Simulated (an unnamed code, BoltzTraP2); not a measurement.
## Strain and the band edges of AlAs

What does a small strain do to the gap and valleys of AlAs? The cell was relaxed beforehand at this level; its volume lies 2.3 % under that of the starting entry.

Main program and level: unnamed code; DFT LDA, scalar-relativistic, plane waves, PAW.

**1. Starting point**

The structure is hexagonal, space group P6_3mc (No. 186). Conventional cell: a = 3.971 Å, b = 3.971 Å, c = 6.529 Å, α = 90.00°, β = 90.00°, γ = 120.00°. Nearest to Al lie 4 As at 2.43 to 2.44 Å. Nearest to As lie 4 Al at 2.43 to 2.44 Å. Farther neighbours are not listed.

**2. Tighter thresholds**

The runs that follow take small differences, which need a base closer to rest than an ordinary relaxation gives.

input.yaml

```yaml
crystal:
  lattice:
    - [3.9710127804, 0.0, 0.0]
    - [-1.9855063902, 3.4389979466, 0.0]
    - [0.0, 0.0, 6.528579747]
  atoms:
    - { symbol: Al, position: [0.3333333333, 0.6666666667, 0.0007861102] }
    - { symbol: Al, position: [0.6666666667, 0.3333333333, 0.5007861102] }
    - { symbol: As, position: [0.3333333333, 0.6666666667, 0.3752138898] }
    - { symbol: As, position: [0.6666666667, 0.3333333333, 0.8752138898] }
kpoints:
  mp_grid: { grid: [9, 9, 4] }
hamiltonian:
  xc: lda
scf:
  occupations: { method: fixed }
output:
  forces: true
  stress: true
  eigenvalues: true
relax:
  adjacent_minimum: "off"
  f_tol: 0.001
  max_steps: 60
  cell: { stress_tol: 0.01 }
```

On the command line:

```console
> dft run input.yaml --threads 2 --pin off --max-ram 5120MiB --backend cpu --events-out ev --progress --plain --runs-dir out
```

Numbers of over 12 decimals in the logs are rounded to 6 here.

Output:

```text
Engine: dft, aarch64-unknown-linux-gnu
Pseudopotentials: kind: paw
Pseudopotential: Al, paw, valence charge 3, recommended cutoff 420 eV (normal), Al.paw
Pseudopotential: As, paw, valence charge 15, recommended cutoff 420 eV (normal), As.paw
Functional definition: SPW92
  exchange = slater_x
  correlation = pw_c
Crystal: 4 atoms, lattice volume = 89.156 Å³
Basis set: ecut = 420 eV, 1761 PW (Γ)
[...]
cell:  # Å, volume = 89.1563 Å³
    - [3.971013, 0.0, 0.0]
    - [-1.985506, 3.438998, 0.0]
    - [0.0, 0.0, 6.528579747]
  atoms:
    - { symbol: Al, position: [0.333333, 0.666667, 0.0007861102] }
    - { symbol: Al, position: [0.666667, 0.333333, 0.5007861102] }
    - { symbol: As, position: [0.333333, 0.666667, 0.3752138898] }
    - { symbol: As, position: [0.666667, 0.333333, 0.8752138898] }
[key lines of the parts left out:]
SCF converged after 5 iterations
Free energy (F): -10574.963780 eV
Fermi energy:    6.411394 eV
P = ⅓ Tr σ = -0.0002 GPa (-0.002 kbar)
```

The job ended after 7.2 s (2 threads of Arm Neoverse V2, shared host; peak memory 0.34 GiB; 14 s of CPU time).

Little changed from the start: no atom moved by 0.005 Å and no cell edge by 0.1 %.

This step gave:

```yaml
free_energy: -10574.9638 eV
pressure: -1.89e-4 GPa
energy_per_atom: -2643.7409 eV
volume_per_atom: 22.29 Å³
vbm_k: 0, 0, 0
cbm_k: 0, 0.4444, 0
gap_on_the_ground_state_mesh: 1.682 eV
direct_gap_on_the_ground_state_mesh: 1.744 eV
```

**3. Curvature at the band edges**

The curvature is taken from levels at small steps around each extremum, in 13 directions and at two step lengths.

input.yaml, the sections that differ from step 2:

```yaml
scf:
  occupations: { method: gaussian, width: 0.01 }
  n_extra_bands: 10
output:
  eigenvalues: true
  eigenstates:
    kpoints:
      - [0.0, -0.5, 0.371743135]
      - [0.005056051, -0.502528025, 0.371743135]
      - [0.0, -0.495621332, 0.371743135]
      - [0.0, -0.5, 0.380055581]
      - [0.003575168, -0.498691398, 0.371743135]
      - [0.003575168, -0.50488377, 0.371743135]
      - [0.003575168, -0.501787584, 0.377620922]
      - [0.003575168, -0.501787584, 0.365865348]
      [... 204 more points cut here ...]
checkpoint:
  read: start.run
  write: ck
  compress: false
  write_wavefunctions: false
  write_every: 100000
# crystal, kpoints, hamiltonian: as in step 2
# relax: removed
```

Output:

```text
[...]
Crystal: 4 atoms, lattice volume = 89.156 Å³
Basis set: ecut = 420 eV, 1761 PW (Γ)
Bands: 28, of which v1, the nominal top of the filled ones, is band 18 counted from 1 (17 counted from 0)
Symmetry: 12 space group operations
[...]
k-points: 36 of 324 (time reversal used)
[...]
--- Band table (eV; the first three rows and the last of 36) ---
  k-point 0: bands = [... 14 lower, 5.4270, 6.2778, 6.4114, 6.4114, 8.1555, 8.4078, 10.3931, 10.3931, ... 6 higher]
  k-point 1: bands = [... 14 lower, 5.5470, 5.5470, 6.2365, 6.2365, 8.3644, 9.3617, 10.5310, 10.5310, ... 6 higher]
  k-point 2: bands = [... 14 lower, 5.8652, 5.8652, 5.8652, 5.8652, 8.9393, 8.9393, 10.9724, 10.9724, ... 6 higher]
  k-point 35: bands = [... 14 lower, 2.8702, 2.8702, 5.0726, 5.0726, 9.0734, 9.0734, 10.9223, 10.9223, ... 6 higher]
[key lines of the parts left out:]
SCF converged after 2 iterations
Free energy (F): -10574.963780 eV
Fermi energy:    7.252543 eV
```

Run time: 21 s. Hardware: 2 threads; peak memory 0.47 GiB.

Numbers from this step:

* gap: 1.616 eV
* least direct gap at the extrema: 1.744 eV

Principal masses from central differences at 0.008 and 0.03 1/Å; none where several bands meet, where no mass tensor could be fitted or where the gap at the point is too small for a parabola. Band extrema:

```tsv
band	point	k1	k2	k3	valleys in the zone	degeneracy	E - E_VBM (eV)	direct gap there (eV)	m1 (m_e)	m2 (m_e)	m3 (m_e)	DOS mass of one valley (m_e)	conductivity mass (m_e)	non-parabolicity (1/eV)
conduction	(0,-0.5,0.37)	0	-0.5	0.3717	6	1	1.616	3.067	0.186	0.219	3.41	0.517	0.293	-
conduction	M	0	-0.5	0	3	1	1.646	2.571	0.124	1.06	1.06	0.518	0.301	-
conduction	Γ	0	0	0	1	1	1.744	1.744	0.131	0.131	1.04	0.261	0.184	-
valence	Γ	0	0	0	1	2	0	1.744	-	-	-	-	-	-
```

The refined gap is 1.616 eV, 67 meV under the value on the ground-state mesh, which misses an extremum.

**4. Strained cell: uniform, +0.5 %**

Uniform scaling of the cell gives the volume potentials and the stiffness against it.

The cell differs from the one that the last finished run ended in (a 3.971 → 3.991 Å, b 3.971 → 3.991 Å, c 6.529 → 6.561 Å).

input.yaml

```yaml
crystal:
  lattice:
    - [3.9908678443, 0.0, 0.0]
    - [-1.9954339222, 3.4561929363, 0.0]
    - [0.0, 0.0, 6.5612226457]
  atoms:
    - { symbol: Al, position: [0.3333333333, 0.6666666667, 0.0007861102] }
    - { symbol: Al, position: [0.6666666667, 0.3333333333, 0.5007861102] }
    - { symbol: As, position: [0.3333333333, 0.6666666667, 0.3752138898] }
    - { symbol: As, position: [0.6666666667, 0.3333333333, 0.8752138898] }
kpoints:
  mp_grid: { grid: [6, 6, 4] }
hamiltonian:
  xc: lda
scf:
  occupations: { method: gaussian, width: 0.01 }
  n_extra_bands: 8
output:
  forces: true
  stress: true
  eigenvalues: true
  eigenstates:
    kpoints:
      - [0.5, 0.5, -0.371743135]
      - [0.0, 0.5, -0.371743135]
      - [0.5, 0.0, -0.371743135]
      - [0.5, 0.5, 0.0]
      - [0.0, 0.5, 0.0]
      - [0.5, 0.0, 0.0]
      - [0.0, 0.0, 0.0]
      - [0.0, 0.0, 0.0]
  write_potential: true
  volumetric_format: npy
relax:
  adjacent_minimum: "off"
  f_tol: 0.002
  max_steps: 30
```

Output:

```text
[...]
--- Relaxed structure (2 steps of the walk, 2 accepted, 0 SCFs on fresh bases) ---
  F+E_penalty+E_count = -10574.94590990 eV   max|allowed force component| = 1.298e-3 eV/Å
  atoms:
    - { symbol: Al, position: [0.333333, 0.666667, 0.000751054] }
    - { symbol: Al, position: [0.666667, 0.333333, 0.500751] }
    - { symbol: As, position: [0.333333, 0.666667, 0.375249] }
    - { symbol: As, position: [0.666667, 0.333333, 0.875249] }
[key lines of the parts left out:]
SCF converged after 4 iterations
Free energy (F): -10574.945910 eV
Fermi energy:    7.073189 eV
P = ⅓ Tr σ = -1.0830 GPa (-10.830 kbar)
```

It took 5.3 s on 2 threads; peak memory 0.32 GiB.

No atom moved by 0.005 Å in the relaxation.

From the run's Fermi level; bands 1 to 18 are filled. Levels at the listed points:

```tsv
k1	k2	k3	band 16 (eV)	band 17 (eV)	band 18 (eV)	band 19 (eV)	band 20 (eV)	band 21 (eV)
0.5	0.5	-0.3717	-2.76	-2.287	-2.256	0.7778	1.163	2.571
0	0.5	-0.3717	-2.76	-2.287	-2.256	0.7778	1.163	2.571
0.5	0	-0.3717	-2.76	-2.287	-2.256	0.7778	1.163	2.571
0.5	0.5	0	-3.08	-2.924	-1.738	0.8254	2.133	2.887
0	0.5	0	-3.08	-2.924	-1.738	0.8254	2.133	2.887
0.5	0	0	-3.08	-2.924	-1.738	0.8254	2.133	2.887
0	0	0	-0.9552	-0.8254	-0.8254	0.8667	1.052	3.135
0	0	0	-0.9552	-0.8254	-0.8254	0.8667	1.052	3.135
```

The pressure is -1.08 GPa.

**5. Strained cell: uniform, -0.5 %**

The opposite sign, so that central differences cancel the even orders.

The cell differs from the one that the last finished run ended in (a 3.991 → 3.951 Å, b 3.991 → 3.951 Å, c 6.561 → 6.496 Å).

input.yaml, as its differences from that of step 4:

```diff
@@ -2,5 +2,5 @@
   lattice:
-    - [3.9908678443, 0.0, 0.0]
-    - [-1.9954339222, 3.4561929363, 0.0]
-    - [0.0, 0.0, 6.5612226457]
+    - [3.9511577165, 0.0, 0.0]
+    - [-1.9755788583, 3.4218029569, 0.0]
+    - [0.0, 0.0, 6.4959368483]
   atoms:
```

Output:

```text
[...]
Crystal: 4 atoms, lattice volume = 87.826 Å³
Basis set: ecut = 420 eV, 1761 PW (Γ)
Bands: 26, of which v1, the nominal top of the filled ones, is band 18 counted from 1 (17 counted from 0)
Symmetry: 12 space group operations
[...]
k-points: 21 of 144 (time reversal used)
[...]
--- Relaxed structure (1 steps of the walk, 1 accepted, 0 SCFs on fresh bases) ---
  F+E_penalty+E_count = -10574.94554665 eV   max|allowed force component| = 6.163e-4 eV/Å
  atoms:
    - { symbol: Al, position: [0.333333, 0.666667, 0.00078611] }
    - { symbol: Al, position: [0.666667, 0.333333, 0.5007861102] }
    - { symbol: As, position: [0.333333, 0.666667, 0.375214] }
    - { symbol: As, position: [0.666667, 0.333333, 0.875214] }
[key lines of the parts left out:]
SCF converged after 7 iterations
Free energy (F): -10574.945547 eV
Fermi energy:    7.401655 eV
P = ⅓ Tr σ = 1.1886 GPa (11.886 kbar)
```

The job ended after 3.7 s (2 threads; peak memory 0.32 GiB; 7.2 s of CPU time).

Hardly anything moved in the relaxation; the energy changed by under 0.2 meV an atom.

From the run's Fermi level; bands 1 to 18 are filled. Levels at the listed points:

```tsv
k1	k2	k3	band 16 (eV)	band 17 (eV)	band 18 (eV)	band 19 (eV)	band 20 (eV)	band 21 (eV)
0.5	0.5	-0.3717	-2.813	-2.325	-2.292	0.8068	1.179	2.592
0	0.5	-0.3717	-2.813	-2.325	-2.292	0.8068	1.179	2.592
0.5	0	-0.3717	-2.813	-2.325	-2.292	0.8068	1.179	2.592
0.5	0.5	0	-3.142	-2.998	-1.755	0.8167	2.199	2.941
0	0.5	0	-3.142	-2.998	-1.755	0.8167	2.199	2.941
0.5	0	0	-3.142	-2.998	-1.755	0.8167	2.199	2.941
0	0	0	-0.953	-0.8167	-0.8167	0.9739	1.299	3.181
0	0	0	-0.953	-0.8167	-0.8167	0.9739	1.299	3.181
```

The pressure is 1.19 GPa.

**6. Strained cell: along x, +0.5 %**

A stretch along x gives the potentials and stresses for that axis.

The cell differs from the one that the last finished run ended in (a 3.951 → 3.991 Å, b 3.951 → 3.976 Å, c 6.496 → 6.529 Å).

input.yaml, as its differences from that of step 5:

```diff
@@ -2,5 +2,5 @@
   lattice:
-    - [3.9511577165, 0.0, 0.0]
-    - [-1.9755788583, 3.4218029569, 0.0]
-    - [0.0, 0.0, 6.4959368483]
+    - [3.9908678443, 0.0, 0.0]
+    - [-1.9954339222, 3.4389979466, 0.0]
+    - [0.0, 0.0, 6.528579747]
   atoms:
```

Output:

```text
[...]
Crystal: 4 atoms, lattice volume = 89.602 Å³
Basis set: ecut = 420 eV, 1761 PW (Γ)
Bands: 26, of which v1, the nominal top of the filled ones, is band 18 counted from 1 (17 counted from 0)
Symmetry: 4 space group operations
[...]
k-points: 39 of 144 (time reversal used)
[...]
--- Relaxed structure (3 steps of the walk, 3 accepted, 0 SCFs on fresh bases) ---
  F+E_penalty+E_count = -10574.94968239 eV   max|allowed force component| = 1.761e-4 eV/Å
  atoms:
    - { symbol: Al, position: [0.333466, 0.666932, 0.000567703] }
    - { symbol: Al, position: [0.666534, 0.333068, 0.500568] }
    - { symbol: As, position: [0.332621, 0.665241, 0.375432] }
    - { symbol: As, position: [0.667379, 0.334759, 0.875432] }
[key lines of the parts left out:]
SCF converged after 4 iterations
Free energy (F): -10574.949682 eV
Fermi energy:    7.162062 eV
P = ⅓ Tr σ = -0.3579 GPa (-3.579 kbar)
```

The job ended after 12 s (2 threads; peak memory 0.35 GiB).

The steps of the relaxation:

```tsv
step	energy less that of the first step (eV)	largest force component (eV/Å)
1	0.0000	0.0372
2	-0.0002	0.0097
3	-0.0002	0.0002
```

Forces are held to the 4 operations that the run works with; a distortion that breaks them can't arise in this run.

Final coordinates:

```
Al As
1.0
     3.99087    0.00000    0.00000
    -1.99543    3.43900    0.00000
     0.00000    0.00000    6.52858
Al As
2 2
Direct
  0.33347 0.66693 0.00057
  0.66653 0.33307 0.50057
  0.33262 0.66524 0.37543
  0.66738 0.33476 0.87543
```

From the run's Fermi level; bands 1 to 18 are filled. Levels at the listed points:

```tsv
k1	k2	k3	band 16 (eV)	band 17 (eV)	band 18 (eV)	band 19 (eV)	band 20 (eV)	band 21 (eV)
0.5	0.5	-0.3717	-2.751	-2.272	-2.238	0.8205	1.197	2.608
0	0.5	-0.3717	-2.798	-2.284	-2.267	0.801	1.152	2.586
0.5	0	-0.3717	-2.751	-2.272	-2.238	0.8205	1.197	2.608
0.5	0.5	0	-3.075	-2.932	-1.711	0.8476	2.198	2.951
0	0.5	0	-3.123	-2.914	-1.755	0.7944	2.136	2.914
0.5	0	0	-3.075	-2.932	-1.711	0.8476	2.198	2.951
0	0	0	-0.9205	-0.8245	-0.7944	0.8955	1.159	3.137
0	0	0	-0.9205	-0.8245	-0.7944	0.8955	1.159	3.137
```

**7. Strained cell: along x, -0.5 %**

The same strain reversed: the difference of the two runs gives the linear term.

The cell differs from the one that the last finished run ended in (a 3.991 → 3.951 Å, b 3.976 → 3.966 Å, γ 120.1 → 119.9°).

input.yaml, as its differences from that of step 6:

```diff
@@ -2,4 +2,4 @@
   lattice:
-    - [3.9908678443, 0.0, 0.0]
-    - [-1.9954339222, 3.4389979466, 0.0]
+    - [3.9511577165, 0.0, 0.0]
+    - [-1.9755788583, 3.4389979466, 0.0]
     - [0.0, 0.0, 6.528579747]
```

Output:

```text
[...]
Crystal: 4 atoms, lattice volume = 88.710 Å³
Basis set: ecut = 420 eV, 1761 PW (Γ)
Bands: 26, of which v1, the nominal top of the filled ones, is band 18 counted from 1 (17 counted from 0)
Symmetry: 4 space group operations
[...]
k-points: 39 of 144 (time reversal used)
[...]
--- Relaxed structure (3 steps of the walk, 3 accepted, 0 SCFs on fresh bases) ---
  F+E_penalty+E_count = -10574.94935041 eV   max|allowed force component| = 2.068e-4 eV/Å
  atoms:
    - { symbol: Al, position: [0.333205, 0.666410, 0.000968143] }
    - { symbol: Al, position: [0.666795, 0.333590, 0.500968] }
    - { symbol: As, position: [0.334052, 0.668103, 0.375032] }
    - { symbol: As, position: [0.665948, 0.331897, 0.875032] }
[key lines of the parts left out:]
SCF converged after 4 iterations
Free energy (F): -10574.949350 eV
Fermi energy:    7.299396 eV
P = ⅓ Tr σ = 0.3942 GPa (3.942 kbar)
```

Wall time 12 s (2 threads); peak memory 0.35 GiB; 23 s of CPU time.

The steps of the relaxation:

```tsv
step	energy less that of the first step (eV)	largest force component (eV/Å)
1	0.0000	0.0388
2	-0.0002	0.0104
3	-0.0002	0.0002
```

Forces are held to the 4 operations that the run works with; a distortion that breaks them can't arise in this run.

Final coordinates:

```cif
data_structure
_symmetry_space_group_name_H-M 'P 1'
_symmetry_Int_Tables_number 1
_cell_length_a 3.9512
_cell_length_b 3.9661
_cell_length_c 6.5286
_cell_angle_alpha 90.000
_cell_angle_beta 90.000
_cell_angle_gamma 119.876
_cell_volume 88.71
loop_
_atom_site_label
_atom_site_type_symbol
_atom_site_fract_x
_atom_site_fract_y
_atom_site_fract_z
_atom_site_occupancy
Al1 Al 0.33321 0.66641 0.00097 1
Al2 Al 0.66679 0.33359 0.50097 1
As3 As 0.33405 0.66810 0.37503 1
As4 As 0.66595 0.33190 0.87503 1
```

From the run's Fermi level; bands 1 to 18 are filled. Levels at the listed points:

```tsv
k1	k2	k3	band 16 (eV)	band 17 (eV)	band 18 (eV)	band 19 (eV)	band 20 (eV)	band 21 (eV)
0.5	0.5	-0.3717	-2.811	-2.33	-2.298	0.7753	1.156	2.566
0	0.5	-0.3717	-2.763	-2.335	-2.251	0.7939	1.202	2.574
0.5	0	-0.3717	-2.811	-2.33	-2.298	0.7753	1.156	2.566
0.5	0.5	0	-3.136	-2.978	-1.771	0.8058	2.146	2.885
0	0.5	0	-3.087	-2.997	-1.726	0.8599	2.208	2.924
0.5	0	0	-3.136	-2.978	-1.771	0.8058	2.146	2.885
0	0	0	-0.9773	-0.8375	-0.8058	0.9543	1.2	3.148
0	0	0	-0.9773	-0.8375	-0.8058	0.9543	1.2	3.148
```

**8. Strained cell: along z, +0.5 %**

A stretch along z gives the potentials and stresses for that axis.

The cell differs from the one that the last finished run ended in (a 3.951 → 3.971 Å, c 6.529 → 6.561 Å; other edges change by under 0.2 %).

input.yaml, as its differences from that of step 7:

```diff
@@ -2,5 +2,5 @@
   lattice:
-    - [3.9511577165, 0.0, 0.0]
-    - [-1.9755788583, 3.4389979466, 0.0]
-    - [0.0, 0.0, 6.528579747]
+    - [3.9710127804, 0.0, 0.0]
+    - [-1.9855063902, 3.4389979466, 0.0]
+    - [0.0, 0.0, 6.5612226457]
   atoms:
```

Output:

```text
[...]
Crystal: 4 atoms, lattice volume = 89.602 Å³
Basis set: ecut = 420 eV, 1761 PW (Γ)
Bands: 26, of which v1, the nominal top of the filled ones, is band 18 counted from 1 (17 counted from 0)
Symmetry: 12 space group operations
[...]
k-points: 21 of 144 (time reversal used)
[...]
--- Relaxed structure (3 steps of the walk, 3 accepted, 0 SCFs on fresh bases) ---
  F+E_penalty+E_count = -10574.94919342 eV   max|allowed force component| = 4.182e-5 eV/Å
  atoms:
    - { symbol: Al, position: [0.333333, 0.666667, 0.00113013] }
    - { symbol: Al, position: [0.666667, 0.333333, 0.501130] }
    - { symbol: As, position: [0.333333, 0.666667, 0.374870] }
    - { symbol: As, position: [0.666667, 0.333333, 0.874870] }
[key lines of the parts left out:]
SCF converged after 3 iterations
Free energy (F): -10574.949193 eV
Fermi energy:    7.199916 eV
P = ⅓ Tr σ = -0.3641 GPa (-3.641 kbar)
```

Elapsed: 6.6 s, on 2 threads; peak memory 0.32 GiB; 13 s of CPU time.

From the run's Fermi level; bands 1 to 18 are filled. Levels at the listed points:

```tsv
k1	k2	k3	band 16 (eV)	band 17 (eV)	band 18 (eV)	band 19 (eV)	band 20 (eV)	band 21 (eV)
0.5	0.5	-0.3717	-2.779	-2.338	-2.276	0.755	1.161	2.549
0	0.5	-0.3717	-2.779	-2.338	-2.276	0.755	1.161	2.549
0.5	0	-0.3717	-2.779	-2.338	-2.276	0.755	1.161	2.549
0.5	0.5	0	-3.099	-2.972	-1.76	0.8286	2.132	2.855
0	0.5	0	-3.099	-2.972	-1.76	0.8286	2.132	2.855
0.5	0	0	-3.099	-2.972	-1.76	0.8286	2.132	2.855
0	0	0	-1.002	-0.8286	-0.8286	0.9338	1.101	3.155
0	0	0	-1.002	-0.8286	-0.8286	0.9338	1.101	3.155
```

(Part 1 of 2 ends here.)

[Launcher and loader lines and one remark on files are left out of these logs.]

[Logs are printed without paths, hosts, clocks, repeated set-up lines and the standing remarks that a program may print on its own settings, such as how far it seeks lower states.]

[Hosts, paths, dates, database ids (printed as entryN), source tags and the programs' standing remarks are cut or masked in the printed files.]
